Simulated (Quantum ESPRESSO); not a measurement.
## Collinear magnetic orders of TmS with Quantum ESPRESSO

Wanted: the moments of TmS and the energy of each order that was tried.

Method: PBE with U = 6 eV on Tm f (atomic projectors); plane waves with SSSP 1.3 efficiency PBE potentials, no spin-orbit coupling, in Quantum ESPRESSO 7.5.

Report form: the programs' logs are mostly left out.

**1. The structure**

The structure is cubic, space group Fm-3m (No. 225). Conventional cell: a = 5.407 Å, b = 5.407 Å, c = 5.407 Å, α = 90.00°, β = 90.00°, γ = 90.00°. Nearest to Tm lie 6 S at 2.70 Å. S has 6 Tm at 2.70 Å nearest. Farther neighbours and most contacts between anions are not listed.

As a file:

```cif
data_structure
_symmetry_space_group_name_H-M 'P 1'
_symmetry_Int_Tables_number 1
_cell_length_a 3.8232
_cell_length_b 3.8232
_cell_length_c 3.8232
_cell_angle_alpha 60.000
_cell_angle_beta 60.000
_cell_angle_gamma 60.000
_cell_volume 39.51
loop_
_atom_site_label
_atom_site_type_symbol
_atom_site_fract_x
_atom_site_fract_y
_atom_site_fract_z
_atom_site_occupancy
Tm1 Tm 0.50000 0.50000 0.50000 1
S2 S 0.00000 0.00000 0.00000 1
```

The cell comes from Materials Project 2023-11-01, a database of computed structures, and need not be the stable phase.

**2. Run 1, typed as ferro +**

The signs are those of the starting moments on the seeded atoms, the atoms that are given a moment.

pw.in

```
&CONTROL
  calculation = 'scf'
  prefix = 'pwscf'
  outdir = './tmp'
  pseudo_dir = './pseudo'
  disk_io = 'nowf'
  tprnfor = .true.
  tstress = .true.
/
&SYSTEM
  ibrav = 0
  celldm(1) = 8
  nat = 2
  ntyp = 2
  ecutwfc = 50
  ecutrho = 400
  nbnd = 22
  occupations = 'smearing'
  smearing = 'fd'
  degauss = 0.00734986
  nspin = 2
  starting_magnetization(1) = 0.087
  starting_magnetization(2) = 0
/
&ELECTRONS
  conv_thr = 4d-09
  electron_maxstep = 150
  mixing_beta = 0.3
/
ATOMIC_SPECIES
Tm    168.9342 Tm.paw.z_23.atompaw.wentzcovitch.v1.2.upf
S      32.0600 s_pbe_v1.4.uspp.F.UPF
CELL_PARAMETERS alat
   0.0000000000000    0.6385803470937    0.6385803470937
   0.6385803470937    0.0000000000000    0.6385803470937
   0.6385803470937    0.6385803470937    0.0000000000000
ATOMIC_POSITIONS crystal
Tm      0.5000000000    0.5000000000    0.5000000000
S       0.0000000000    0.0000000000    0.0000000000
K_POINTS automatic
8 8 8 0 0 0
HUBBARD {atomic}
U Tm-4f 6.0000
```

Command:

```console
$ OMP_NUM_THREADS=1 mpirun -n 2 pw.x -nk 2 -in pw.in > pw.out
```

Elapsed: 1.7 min, on 2 MPI ranks of Arm Neoverse V1, shared host; peak memory 0.5 GiB; 3.3 min of CPU time.

Spin moment in the atom's sphere by atom:

```
atom  spin moment in the atom's sphere (μB)
 Tm1                                   1.31
  S2                                   0.00
```

This step gave:

* smearing term TS: 0.1817 eV
* pressure: 10.49 GPa
* magnetization: 1.25 μB
* absolute magnetization: 1.386 μB
* final state: ferromagnetic

**3. Run 2 (antiferro q=(0,1/2,1/2) +−)**

This order needs a doubled cell of 4 atoms. The wavevector q is in fractions of the reciprocal vectors of the crystal's primitive cell, as the cells of these inputs are built from it; moments change sign between cells as cos(2π q·R).

pw.in

```
&CONTROL
  calculation = 'scf'
  prefix = 'pwscf'
  outdir = './tmp'
  pseudo_dir = './pseudo'
  disk_io = 'nowf'
  tprnfor = .true.
  tstress = .true.
/
&SYSTEM
  ibrav = 0
  celldm(1) = 8
  nat = 4
  ntyp = 3
  ecutwfc = 50
  ecutrho = 400
  nbnd = 38
  occupations = 'smearing'
  smearing = 'fd'
  degauss = 0.00734986
  nspin = 2
  starting_magnetization(1) = 0.087
  starting_magnetization(2) = -0.087
  starting_magnetization(3) = 0
/
&ELECTRONS
  conv_thr = 8d-09
  electron_maxstep = 150
  mixing_beta = 0.3
/
ATOMIC_SPECIES
Tm1   168.9342 Tm.paw.z_23.atompaw.wentzcovitch.v1.2.upf
Tm2   168.9342 Tm.paw.z_23.atompaw.wentzcovitch.v1.2.upf
S      32.0600 s_pbe_v1.4.uspp.F.UPF
CELL_PARAMETERS alat
   0.0000000000000    0.6385803470937    0.6385803470937
   1.2771606941873    0.0000000000000    1.2771606941873
   1.2771606941873    0.6385803470937    0.6385803470937
ATOMIC_POSITIONS crystal
Tm1     0.5000000000    0.0000000000    0.5000000000
Tm2     0.5000000000    0.5000000000    0.5000000000
S       0.0000000000    0.0000000000    0.0000000000
S       0.0000000000    0.5000000000    0.0000000000
K_POINTS automatic
8 4 8 0 0 0
HUBBARD {atomic}
U Tm1-4f 6.0000
U Tm2-4f 6.0000
```

Run time: 22 min. Hardware: 2 MPI ranks; peak memory 1.1 GiB.

Spin moment in the atom's sphere by atom:

```
atom  spin moment in the atom's sphere (μB)
 Tm1                                   1.15
 Tm2                                  -1.14
  S3                                   0.00
  S4                                   0.01
```

Numbers from this step:

```
smearing term TS       : 0.2664 eV
pressure               : 12.95 GPa
magnetization          : -0.04 μB
absolute magnetization : 2.39 μB
final state            : antiferromagnetic
```

**4. Start 3: antiferro q=(0,0,1/2) +−**

The cell is doubled to 4 atoms to hold this order.

pw.in: that of step 3 with these lines changed.

```diff
@@ -36,11 +36,11 @@
    0.0000000000000    0.6385803470937    0.6385803470937
-   1.2771606941873    0.0000000000000    1.2771606941873
-   1.2771606941873    0.6385803470937    0.6385803470937
+   0.6385803470937    0.0000000000000    0.6385803470937
+   1.2771606941873    1.2771606941873    0.0000000000000
 ATOMIC_POSITIONS crystal
-Tm1     0.5000000000    0.0000000000    0.5000000000
-Tm2     0.5000000000    0.5000000000    0.5000000000
+Tm1     0.5000000000    0.5000000000    0.2500000000
+Tm2     0.5000000000    0.5000000000    0.7500000000
 S       0.0000000000    0.0000000000    0.0000000000
-S       0.0000000000    0.5000000000    0.0000000000
+S       0.0000000000    0.0000000000    0.5000000000
 K_POINTS automatic
-8 4 8 0 0 0
+8 8 4 0 0 0
 HUBBARD {atomic}
```

It took 34 min on 2 MPI ranks; peak memory 1 GiB.

Residual by cycle:

cycle, log10 residual and a bar from the least value:
```
        1        1.4 ##############################
       15        0.0 #####################
       28        0.3 #######################
       42       -0.7 ################
       55       -1.7 ##########
       69       -1.5 ###########
       82       -2.1 #######
       96       -2.7 ###
      109       -3.2 
      123       -2.4 #####
      136       -2.4 ######
      150       -2.7 ####
```

After 150 cycles the residual stands at 0.0021, against 0.0032 at cycle 76 and a least value of 3.5e-4. The cap of 150 cycles in the input ended the loop.

**5. Start 4: no spin polarisation**

pw.in

```
&CONTROL
  calculation = 'scf'
  prefix = 'pwscf'
  outdir = './tmp'
  pseudo_dir = './pseudo'
  disk_io = 'nowf'
  tprnfor = .true.
  tstress = .true.
/
&SYSTEM
  ibrav = 0
  celldm(1) = 8
  nat = 2
  ntyp = 2
  ecutwfc = 50
  ecutrho = 400
  nbnd = 21
  occupations = 'smearing'
  smearing = 'fd'
  degauss = 0.00734986
/
&ELECTRONS
  conv_thr = 4d-09
  electron_maxstep = 150
  mixing_beta = 0.3
/
ATOMIC_SPECIES
Tm    168.9342 Tm.paw.z_23.atompaw.wentzcovitch.v1.2.upf
S      32.0600 s_pbe_v1.4.uspp.F.UPF
CELL_PARAMETERS alat
   0.0000000000000    0.6385803470937    0.6385803470937
   0.6385803470937    0.0000000000000    0.6385803470937
   0.6385803470937    0.6385803470937    0.0000000000000
ATOMIC_POSITIONS crystal
Tm      0.5000000000    0.5000000000    0.5000000000
S       0.0000000000    0.0000000000    0.0000000000
K_POINTS automatic
8 8 8 0 0 0
HUBBARD {atomic}
U Tm-4f 6.0000
```

Run time: 42 s. Hardware: 2 MPI ranks; peak memory 0.47 GiB; 83 s of CPU time.

Read from the output:

```yaml
smearing_term_ts: 0.2200 eV
pressure: 12.28 GPa
final_state: non-magnetic (no spin polarisation)
```

**6. An input with a fault**

As a test, an input with a fault in it is run.

pw.in

```
&CONTROL
  calculation = 'scf'
  prefix = 'pwscf'
  outdir = './tmp'
  pseudo_dir = './pseudo'
  disk_io = 'nowf'
  tprnfor = .true.
  tstress = .true.
/
&SYSTEM
  ibrav = 0
  nat = 2
  ntyp = 2
  ecutwfc = 50
  ecutrho = 400
  nbnd = 22
  occupations = 'smearing'
  smearing = 'fd'
  degauss = 0.00734986
  nspin = 2
  starting_magnetization(1) = 0.087
  starting_magnetization(2) = 0
/
&ELECTRONS
  conv_thr = 4d-09
  electron_maxstep = 60
  mixing_beta = 0.3
/
ATOMIC_SPECIES
Tm    168.9342 missing.upf
S      32.0600 s_pbe_v1.4.uspp.F.UPF
CELL_PARAMETERS angstrom
   0.0000000000    2.7033773361    2.7033773361
   2.7033773361    0.0000000000    2.7033773361
   2.7033773361    2.7033773361    0.0000000000
ATOMIC_POSITIONS crystal
Tm      0.5000000000    0.5000000000    0.5000000000
S       0.0000000000    0.0000000000    0.0000000000
K_POINTS automatic
8 8 8 0 0 0
HUBBARD {atomic}
U Tm-4f 6.0000
```

It took 0.51 s on 2 MPI ranks; peak memory 0.05 GiB.

The input was rejected at the start.

The program's message: “readpp (1): file ./pseudo/missing.upf not found”

The fault put into the input: a potential file that isn't there.

**7. Ranking**

An order is kept where moments of 0.15 μB or more survive with the typed signs; meshes match where a doubled cell samples the same k points as the first cell.

Orders:

```
                     start        final state  typed order kept  energy over the lowest (meV a seeded atom)  largest site moment (μB)  net moment (μB a cell of the first run)  mesh matched  CPU time (s)
                   ferro +      ferromagnetic               yes                                         462                     1.309                                     1.25           yes         200.7
antiferro q=(0,1/2,1/2) +-  antiferromagnetic               yes                                           0                      1.15                                  0.01988           yes          2659
      no spin polarisation       non-magnetic                 -                                        1313                         0                                        0           yes         83.26
```

**8. Fillings of the first corrected shells**

```
                     start  type  spin                         occupation numbers
                   ferro +    Tm    up  0.997 0.997 0.997 0.998 0.998 0.998 0.999
                   ferro +    Tm  down  0.566 0.566 0.566 0.996 0.996 0.996 0.996
antiferro q=(0,1/2,1/2) +-   Tm1    up  0.994 0.994 0.994 0.996 0.996 0.997 0.997
antiferro q=(0,1/2,1/2) +-   Tm1  down  0.747 0.764 0.764 0.778 0.790 0.992 0.992
antiferro q=(0,1/2,1/2) +-   Tm2    up  0.005 0.929 0.929 0.990 0.990 0.994 0.994
antiferro q=(0,1/2,1/2) +-   Tm2  down  0.988 0.988 0.995 0.996 0.996 0.996 0.998
```

**9. Results**

- moments, largest by run: 1.31, 1.15, 0 μB
- spread of the energies of the runs with moments: 462 meV a seeded atom

**Reading.** Under a U these runs seem to end in unlike orbital states: the fillings of their corrected shells differ, or their energies lie too far apart for exchange alone. The differences are then no exchange energies, and the ranking says little of the magnetic order. Seeding all runs from one set of occupation matrices is the usual remedy. Open 4f shells have many stationary orbital fillings, so the state need not be the lowest, and spin-only moments miss the orbital part. Energies are free energies at an electronic temperature of 1160 K, which lowers moments and differences where the moments are itinerant. Degenerate orbitals of a corrected shell are partly filled. Whether a state of lower symmetry lies under this one was not tested; under a U it often does.

[Logs and program files are shortened in this print: banners, set-up blocks, solver, clock and traceback lines can be left out without a mark of their own.]

[Logs are printed without paths, hosts, clocks, repeated set-up lines and the standing remarks that a program may print on its own settings, such as how far it seeks lower states.]

[Hosts, paths, dates, database ids (printed as entryN), source tags and the programs' standing remarks are cut or masked in the printed files.]

[Where a cell is said to come from a database of computed structures, the database is the Materials Project.]
